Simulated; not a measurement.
Related calculations, starting from InP (F-43m).

```xyz
2
Lattice="0.0000 2.9343 2.9343 2.9343 0.0000 2.9343 2.9343 2.9343 0.0000" Properties=species:S:1:pos:R:3 pbc="T T T"
In    0.0000    0.0000    0.0000
P     1.4672    1.4672    1.4672
```

The cell and positions come from the Crystallography Open Database and are kept as given unless a step says otherwise.

Gaps on one mesh (6×6×6 mesh, 210 empty bands, screening to 150 eV, PAW set soft_1 files) as the start is changed. Program: an electronic-structure code.

| run | exact-exchange fraction | start gap (eV) | G0W0 gap (eV) |
| --- | --- | --- | --- |
| PBE | 0 | 0.690 | 1.187 |
| PBE with 5 % exact exchange | 0.05 | 0.953 | 1.327 |
| PBE with 20 % exact exchange | 0.2 | 1.791 | 1.674 |
| PBE with 60 % exact exchange | 0.6 | 4.307 | 2.499 |
| PBE with 75 % exact exchange | 0.75 | 5.328 | 2.791 |

**Question.** Fit the last column against the exact-exchange fraction by a straight line and predict the withheld run, PBE with 40 % exact exchange (exact-exchange fraction = 0.4). How good is the prediction?

Least squares: the means are x = 0.32 and y = 1.896 eV; Σ(x − x̄)(y − ȳ) = 0.9609 and Σ(x − x̄)² = 0.453, so the slope is 2.121.

G0W0: 1.217 +2.1212 x eV, with an r.m.s. residual of 0.022 eV. It predicts 2.065 eV; the run gave 2.097 eV, a miss of +0.032 eV, 2 % of the range of the series. The prediction is good.

The start's gap rises by 6.19 eV per unit and the G0W0 gap by 2.12 eV, 34 % of it: G0W0 removes part of the dependence on its start, not all.

Limits: not at the basis limit; no spin-orbit coupling; coarse k mesh.

Wall times in the study that this comes from, which may hold more runs than are used here (G0W0, InP, 2 atoms, k-mesh 6×6×6, cutoff 420 eV, 210 empty bands, screening cutoff 150 eV, contour deformation), all on 1 × NVIDIA H100 80GB HBM3 (shared by up to 6 runs) with 3 threads of AMD EPYC 7R13 (Zen 3), shared host:

| level | runs | wall time |
| --- | --- | --- |
| PBE | 1 | 15 s |
| PBEh | 5 | 24 to 69 s each |

[Paths, hosts, dates, memory and timing lines, banners, echoed tables and standing remarks are left out of the program output.]

[Logs are printed without paths, hosts, clocks, repeated set-up lines and the standing remarks that a program may print on its own settings, such as how far it seeks lower states.]

[Runs of the session that timed out or met a known fault of the program may be left out.]

[Cells called generated may have been cut or substituted from an entry of the Crystallography Open Database or the Materials Project.]

[Hosts, paths, dates, database ids (printed as entryN), source tags and the programs' standing remarks are cut or masked in the printed files.]
